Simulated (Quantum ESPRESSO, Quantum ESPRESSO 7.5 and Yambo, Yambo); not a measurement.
## MoS2 (2H monolayer): G0W0 with Yambo, start to end

How does a plane-wave GW calculation on MoS2 (2H monolayer) run from the first input to the gap?

Program: Quantum ESPRESSO 7.5 and Yambo 5.3.0. Level of theory: PBE and many-body steps on it, plane waves. Results are calculated unless marked as measured.

**What was measured.**

- Gap 1.895 eV: optical gap, neutral A exciton PL peak; photoluminescence; 4 K; monolayer (pristine CVD-grown monolayer) (“Sulfur Vacancy Related Optical Transitions in Graded Alloys of MoxW1-xS2 Monolayers”, 2023, arxiv:2308.14990).

- Gap 1.7 eV: STS gap over single and lateral double sulfur vacancies; scanning tunnelling spectroscopy; 4.3 K; monolayer on graphite (“Probing the Relationship between Defects and Enhanced Mobility in MoS2 Monolayers Grown by Mo Foil”, 2024, arxiv:2405.17373).

- Gap 2.75 eV: quasiparticle (electronic) gap from STS, without graphene; scanning tunnelling spectroscopy; 77 K; monolayer (“Slow cooling and efficient extraction of C-exciton hot carriers in MoS2 monolayer”, 2017, pmc:5227064).

- Gap 2.5 eV: fundamental (single-particle) direct gap, lower bound from photocurrent onset; photocurrent spectroscopy; 77 K; monolayer (suspended monolayer device) (“Probing excitonic states in suspended two-dimensional semiconductors by photocurrent spectroscopy”, 2014, pmc:4198869).

- Gap 1.81 eV: optical gap, photoluminescence peak (A exciton at K); photoluminescence, 488 nm excitation; 300 K; monolayer (exfoliated monolayer region next to a heterostructure, in vacuum) (“Light matter interaction in transition metal dichalcogenides and their heterostructures”, 2016, arxiv:1611.05255).

This is a selection; 32 further reports are not listed.

### 1. Starting point

The cell holds 3 atoms: 1 Mo and 2 S. Its edges and angles: a = 3.185 Å, b = 3.185 Å, c = 16.000 Å, α = 90.0°, β = 90.0°, γ = 120.0°. Vacuum lies along c.

The structure was relaxed with PBE. The runs that relaxed it are not among those shown.

### 2. Ground state

This step: Quantum ESPRESSO 7.5; DFT, PBE, plane waves, norm-conserving pseudopotentials.

The ground-state density comes first.

Input file pw.in:

```
&control
  calculation = 'scf'
  prefix = 'x'
  outdir = 'o'
  pseudo_dir = 'pseudo'
/
&system
  ibrav = 0
  nat = 3
  ntyp = 2
  ecutwfc = 72.0
  nbnd = 18
  force_symmorphic = .true.
/
&electrons
  conv_thr = 1e-10
  electron_maxstep = 80
  mixing_beta = 0.5
/
ATOMIC_SPECIES
  Mo 95.95 Mo.upf
  S 32.06 S.upf
CELL_PARAMETERS angstrom
  3.1851871491 0.0000000002 0.0000000000
  -1.5925935747 2.7584529868 0.0000000000
  0.0000000000 0.0000000000 16.0000000000
ATOMIC_POSITIONS crystal
  Mo 0.3333333333 0.6666666667 0.5000000000
  S 0.6666666667 0.3333333333 0.5976878827
  S 0.6666666667 0.3333333333 0.4023121173
K_POINTS automatic
  12 12 1 0 0 0
```

On the command line:

```console
OMP_NUM_THREADS=1 mpirun -n 8 pw.x -nk 8 -in pw.in > pw.out
```

The program printed:

```text
Program PWSCF v.7.5 starts

     This program is part of the open-source Quantum ESPRESSO suite
     for quantum simulation of materials; please cite
         "P. Giannozzi et al., J. Phys.:Condens. Matter 21 395502 (2009);
         "P. Giannozzi et al., J. Phys.:Condens. Matter 29 465901 (2017);
         "P. Giannozzi et al., J. Chem. Phys. 152 154105 (2020);
     in publications or presentations arising from this work. More details at
     Message from routine setup:
     using ibrav=0 with symmetry is DISCOURAGED, use correct ibrav instead

     G-vector sticks info

     bravais-lattice index     =            0
     lattice parameter (alat)  =       6.0191  a.u.
     unit-cell volume          =     948.6743 (a.u.)^3
     number of atoms/cell      =            3
     number of atomic types    =            2
     number of electrons       =        26.00
     number of Kohn-Sham states=           18
     kinetic-energy cutoff     =      72.0000  Ry
     charge density cutoff     =     288.0000  Ry
     scf convergence threshold =      1.0E-10
     mixing beta               =       0.5000
     number of iterations used =            8  plain     mixing
     Exchange-correlation= PBE
                           (   1   4   3   4   0   0   0)

     celldm(1)=   6.019131  celldm(2)=   0.000000  celldm(3)=   0.000000
     celldm(4)=   0.000000  celldm(5)=   0.000000  celldm(6)=   0.000000

     crystal axes: (cart. coord. in units of alat)
               a(1) = (   1.000000   0.000000   0.000000 )
               a(2) = (  -0.500000   0.866025   0.000000 )
               a(3) = (   0.000000   0.000000   5.023253 )

     reciprocal axes: (cart. coord. in units 2 pi/alat)
               b(1) = (  1.000000  0.577350 -0.000000 )
               b(2) = ( -0.000000  1.154701  0.000000 )
               b(3) = (  0.000000 -0.000000  0.199074 )
     Pseudo is Norm-conserving + core correction, Zval = 14.0
     Generated using ONCVPSP code by D. R. Hamann
     Using radial grid of 1640 points,  6 beta functions with:
     Pseudo is Norm-conserving + core correction, Zval =  6.0
     Generated using ONCVPSP code by D. R. Hamann
     Using radial grid of 1146 points,  6 beta functions with:
     Mo               14.00    95.95000     Mo( 1.00)
     S                 6.00    32.06000     S ( 1.00)

     12 Sym. Ops. (no inversion) found

   Cartesian axes

     site n.     atom                  positions (alat units)
         1        Mo     tau(   1) = (  -0.0000000   0.5773503   2.5116264  )
         2        S      tau(   2) = (   0.5000000   0.2886751   3.0023373  )
         3        S      tau(   3) = (   0.5000000   0.2886751   2.0209154  )

     number of k points=    19
                       cart. coord. in units 2pi/alat
        k(    1) = (   0.0000000   0.0000000   0.0000000), wk =   0.0138889
        k(    2) = (  -0.0000000   0.0962250   0.0000000), wk =   0.0833333
        k(    3) = (  -0.0000000   0.1924501   0.0000000), wk =   0.0833333
        k(    4) = (  -0.0000000   0.2886751   0.0000000), wk =   0.0833333
        k(    5) = (  -0.0000000   0.3849002   0.0000000), wk =   0.0833333
        k(    6) = (  -0.0000000   0.4811252   0.0000000), wk =   0.0833333
        k(    7) = (   0.0000000  -0.5773503   0.0000000), wk =   0.0416667
        k(    8) = (   0.0833333   0.1443376   0.0000000), wk =   0.0833333
        k(    9) = (   0.0833333   0.2405626   0.0000000), wk =   0.1666667
        k(   10) = (   0.0833333   0.3367877   0.0000000), wk =   0.1666667
     [... 7 further rows ...]
        k(   18) = (   0.2500000   0.5292377   0.0000000), wk =   0.1666667
        k(   19) = (   0.3333333   0.5773503   0.0000000), wk =   0.0277778

     Dense  grid:    78259 G-vectors     FFT dimensions: (  36,  36, 180)

     Initial potential from superposition of free atoms

     starting charge      25.9985, renormalised to      26.0000
     Starting wfcs are   18 randomized atomic wfcs

     per-process dynamical memory:    64.1 Mb

     Self-consistent Calculation

     iteration #  1     ecut=    72.00 Ry     beta= 0.50

     total energy              =    -184.69587109 Ry
     estimated scf accuracy    <       0.45780964 Ry

     iteration #  2     ecut=    72.00 Ry     beta= 0.50

     total energy              =    -184.63427781 Ry
     estimated scf accuracy    <       1.82619956 Ry

     iteration #  3     ecut=    72.00 Ry     beta= 0.50

     total energy              =    -184.89602974 Ry
     estimated scf accuracy    <       0.02980201 Ry

     iteration #  4     ecut=    72.00 Ry     beta= 0.50

     total energy              =    -184.89933184 Ry
     estimated scf accuracy    <       0.00150218 Ry

     iteration #  5     ecut=    72.00 Ry     beta= 0.50

     total energy              =    -184.89966110 Ry
     estimated scf accuracy    <       0.00010753 Ry

     iteration #  6     ecut=    72.00 Ry     beta= 0.50

     total energy              =    -184.89967228 Ry
     estimated scf accuracy    <       0.00000459 Ry

     iteration #  7     ecut=    72.00 Ry     beta= 0.50

     total energy              =    -184.89967387 Ry
     estimated scf accuracy    <       0.00000285 Ry

     iteration #  8     ecut=    72.00 Ry     beta= 0.50

     total energy              =    -184.89967438 Ry
     estimated scf accuracy    <       0.00000019 Ry

     iteration #  9     ecut=    72.00 Ry     beta= 0.50

     total energy              =    -184.89967440 Ry
     estimated scf accuracy    <       0.00000006 Ry

     iteration # 10     ecut=    72.00 Ry     beta= 0.50

     total energy              =    -184.89967440 Ry
     estimated scf accuracy    <          4.3E-09 Ry

     iteration # 11     ecut=    72.00 Ry     beta= 0.50

     total energy              =    -184.89967440 Ry
     estimated scf accuracy    <          6.3E-10 Ry

     iteration # 12     ecut=    72.00 Ry     beta= 0.50

     End of self-consistent calculation

          k = 0.0000 0.0000 0.0000 (  9735 PWs)   bands (ev):

   -60.6249 -34.7609 -34.5546 -34.5546 -13.8097 -12.5096  -5.3276  -2.3418
    -2.3418  -1.4985  -1.2395  -1.2395   0.2653   3.0177   3.0177   3.2627
     3.2627   5.6114

          k =-0.0000 0.0962 0.0000 (  9746 PWs)   bands (ev):

   -60.6225 -34.7560 -34.5799 -34.5604 -13.7079 -12.4677  -5.2111  -2.5693
    -2.2353  -1.9914  -1.4018  -0.9034   0.2130   2.8848   2.9881   3.1479
     3.1959   5.7914

          k =-0.0000 0.1925 0.0000 (  9742 PWs)   bands (ev):

   -60.6157 -34.7426 -34.6484 -34.5761 -13.4186 -12.3487  -4.9179  -3.0920
    -2.6360  -1.9382  -1.7845  -0.8120  -0.0215   2.5605   2.8317   2.8806
     3.6046   6.2089

          k =-0.0000 0.2887 0.0000 (  9784 PWs)   bands (ev):

     [... further k-points ...]

     highest occupied, lowest unoccupied level (ev):     0.2653    1.9227

!    total energy              =    -184.89967440 Ry
     estimated scf accuracy    <          1.5E-11 Ry

     The total energy is the sum of the following terms:
     one-electron contribution =    -790.89231626 Ry
     hartree contribution      =     396.98429340 Ry
     xc contribution           =     -33.33664107 Ry
     ewald contribution        =     242.34498952 Ry

     convergence has been achieved in  12 iterations

     XML data file, charge density, pseudopotentials, collected wavefunctions

=------------------------------------------------------------------------------=
   JOB DONE.
=------------------------------------------------------------------------------=
```

The job ended after 13 s (8 MPI ranks of AMD EPYC 7R43, shared host; peak memory 0.99 GiB).

This step gave:

```yaml
total_energy: -2515.6882 eV
gap: 1.657 eV
k_of_the_valence_top: 0, 0, 0
k_of_the_conduction_bottom: 0.3333, 0.3333, 0
least_direct_gap: 1.676 eV
```

The gap is indirect, with the least direct gap 0.018 eV higher.

### 3. Bands along the symmetry lines

Levels along a band path, at the cheap level, show where the edges lie and whether the meshes to come will hold them.

Input file pw.in:

```
&control
  calculation = 'bands'
  prefix = 'x'
  outdir = 'o'
  pseudo_dir = 'pseudo'
/
&system
  ibrav = 0
  nat = 3
  ntyp = 2
  ecutwfc = 72.0
  nbnd = 19
  force_symmorphic = .true.
/
&electrons
  conv_thr = 1e-9
  electron_maxstep = 80
  diago_full_acc = .true.
  diago_thr_init = 5e-6
/
ATOMIC_SPECIES
  Mo 95.95 Mo.upf
  S 32.06 S.upf
CELL_PARAMETERS angstrom
  3.1851871491 0.0000000002 0.0000000000
  -1.5925935747 2.7584529868 0.0000000000
  0.0000000000 0.0000000000 16.0000000000
ATOMIC_POSITIONS crystal
  Mo 0.3333333333 0.6666666667 0.5000000000
  S 0.6666666667 0.3333333333 0.5976878827
  S 0.6666666667 0.3333333333 0.4023121173
K_POINTS crystal
  25
  0.00000000 0.00000000 0.00000000 1
  0.06250000 0.00000000 0.00000000 1
  0.12500000 0.00000000 0.00000000 1
  0.18750000 0.00000000 0.00000000 1
  0.25000000 0.00000000 0.00000000 1
  0.31250000 0.00000000 0.00000000 1
  0.37500000 0.00000000 0.00000000 1
  0.43750000 0.00000000 0.00000000 1
  0.50000000 0.00000000 0.00000000 1
  0.47916667 0.04166667 0.00000000 1
  0.45833333 0.08333333 0.00000000 1
  0.43750000 0.12500000 0.00000000 1
  0.41666666 0.16666666 0.00000000 1
  0.39583333 0.20833333 0.00000000 1
  0.37500000 0.25000000 0.00000000 1
  0.35416666 0.29166666 0.00000000 1
  0.33333333 0.33333333 0.00000000 1
  0.29166666 0.29166666 0.00000000 1
  0.25000000 0.25000000 0.00000000 1
  0.20833333 0.20833333 0.00000000 1
  0.16666666 0.16666666 0.00000000 1
  0.12500000 0.12500000 0.00000000 1
  0.08333333 0.08333333 0.00000000 1
  0.04166667 0.04166667 0.00000000 1
  0.00000000 0.00000000 0.00000000 1
```

The program printed:

```text
[banner, memory and clock lines left out]
Program PWSCF v.7.5 starts

     Atomic positions and unit cell read from directory:
     o/x.save/

     Message from routine setup:
     using ibrav=0 with symmetry is DISCOURAGED, use correct ibrav instead

     G-vector sticks info

     bravais-lattice index     =            0
     lattice parameter (alat)  =       6.0191  a.u.
     unit-cell volume          =     948.6743 (a.u.)^3
     number of atoms/cell      =            3
     number of atomic types    =            2
     number of electrons       =        26.00
     number of Kohn-Sham states=           19
     kinetic-energy cutoff     =      72.0000  Ry
     charge density cutoff     =     288.0000  Ry
     Exchange-correlation= PBE
                           (   1   4   3   4   0   0   0)

     celldm(1)=   6.019131  celldm(2)=   0.000000  celldm(3)=   0.000000
     celldm(4)=   0.000000  celldm(5)=   0.000000  celldm(6)=   0.000000

     crystal axes: (cart. coord. in units of alat)
               a(1) = (   1.000000   0.000000   0.000000 )
               a(2) = (  -0.500000   0.866025   0.000000 )
               a(3) = (   0.000000   0.000000   5.023253 )

     reciprocal axes: (cart. coord. in units 2 pi/alat)
               b(1) = (  1.000000  0.577350 -0.000000 )
               b(2) = ( -0.000000  1.154701  0.000000 )
               b(3) = (  0.000000 -0.000000  0.199074 )
     Pseudo is Norm-conserving + core correction, Zval = 14.0
     Generated using ONCVPSP code by D. R. Hamann
     Using radial grid of 1640 points,  6 beta functions with:
     Pseudo is Norm-conserving + core correction, Zval =  6.0
     Generated using ONCVPSP code by D. R. Hamann
     Using radial grid of 1146 points,  6 beta functions with:
     Mo               14.00    95.95000     Mo( 1.00)
     S                 6.00    32.06000     S ( 1.00)

     12 Sym. Ops. (no inversion) found

   Cartesian axes

     site n.     atom                  positions (alat units)
         1        Mo     tau(   1) = (  -0.0000000   0.5773503   2.5116264  )
         2        S      tau(   2) = (   0.5000000   0.2886751   3.0023373  )
         3        S      tau(   3) = (   0.5000000   0.2886751   2.0209154  )

     number of k points=    25
                       cart. coord. in units 2pi/alat
        k(    1) = (   0.0000000   0.0000000   0.0000000), wk =   0.0800000
        k(    2) = (   0.0625000   0.0360844   0.0000000), wk =   0.0800000
        k(    3) = (   0.1250000   0.0721688   0.0000000), wk =   0.0800000
[...]
[... 13 further rows ...]
        k(   24) = (   0.0416667   0.0721688   0.0000000), wk =   0.0800000
        k(   25) = (   0.0000000   0.0000000   0.0000000), wk =   0.0800000

     Dense  grid:    78259 G-vectors     FFT dimensions: (  36,  36, 180)

     The potential is recalculated from file :
     o/x.save/charge-density

     Starting wfcs are   18 randomized atomic wfcs +    1 random wfcs

     Band Structure Calculation

     End of band structure calculation

          k = 0.0000 0.0000 0.0000 (  9735 PWs)   bands (ev):

   -60.6250 -34.7610 -34.5547 -34.5547 -13.8097 -12.5097  -5.3277  -2.3418
    -2.3418  -1.4985  -1.2395  -1.2395   0.2653   3.0177   3.0177   3.2627
     3.2627   5.6114   6.0381

          k = 0.0625 0.0361 0.0000 (  9744 PWs)   bands (ev):

   -60.6236 -34.7582 -34.5691 -34.5580 -13.7522 -12.4859  -5.2611  -2.4737
[...]
3.1963   5.7183   6.1137

          k = 0.1250 0.0722 0.0000 (  9746 PWs)   bands (ev):

[...]
3.3858   5.9766   6.3355

[...]
k = 0.0417 0.0722 0.0000 (  9735 PWs)   bands (ev):

[...]
3.1734   5.7506   6.1387

          k = 0.0000 0.0000 0.0000 (  9735 PWs)   bands (ev):

   -60.6250 -34.7610 -34.5547 -34.5547 -13.8097 -12.5097  -5.3277  -2.3418
    -2.3418  -1.4985  -1.2395  -1.2395   0.2653   3.0177   3.0177   3.2627
     3.2627   5.6114   6.0381

     XML data file, pseudopotentials, collected wavefunctions
```

It took 6.8 s on 8 MPI ranks; peak memory 0.77 GiB.

This step gave:

```yaml
gap: 1.657 eV
k_of_the_valence_top: 0, 0, 0
k_of_the_conduction_bottom: 0.3333, 0.3333, 0
least_direct_gap: 1.676 eV
```

The gap is 1.657 eV, as in the run before at this level.

The electronic bands at the labelled points (eV, zero at the top of the highest filled band):

| point | band 10 | band 11 | band 12 | band 13 | band 14 | band 15 | band 16 | band 17 |
| --- | --- | --- | --- | --- | --- | --- | --- | --- |
| Γ | -1.76 | -1.50 | -1.50 | 0.00 | 2.75 | 2.75 | 3.00 | 3.00 |
| halfway | -2.48 | -1.79 | -1.32 | -0.72 | 2.17 | 2.35 | 2.89 | 3.76 |
| M | -3.16 | -1.86 | -0.98 | -0.63 | 2.23 | 2.74 | 3.86 | 4.29 |
| halfway | -3.12 | -2.35 | -1.88 | -0.32 | 2.12 | 3.02 | 3.49 | 4.37 |
| K | -3.55 | -2.86 | -2.15 | -0.02 | 1.66 | 3.06 | 3.53 | 4.84 |
| halfway | -3.17 | -1.97 | -1.04 | -0.78 | 1.93 | 2.47 | 2.66 | 4.15 |
| Γ | -1.76 | -1.50 | -1.50 | 0.00 | 2.75 | 2.75 | 3.00 | 3.00 |

(Part 1 of 3 ends here.)

[Paths, hosts, dates, memory and timing lines, banners, echoed tables and standing remarks are left out of the program output.]

[Logs are printed without paths, hosts, clocks, repeated set-up lines and the standing remarks that a program may print on its own settings, such as how far it seeks lower states.]

[Runs of the session that timed out or met a known fault of the program may be left out.]

[Hosts, paths, dates, database ids (printed as entryN), source tags and the programs' standing remarks are cut or masked in the printed files.]
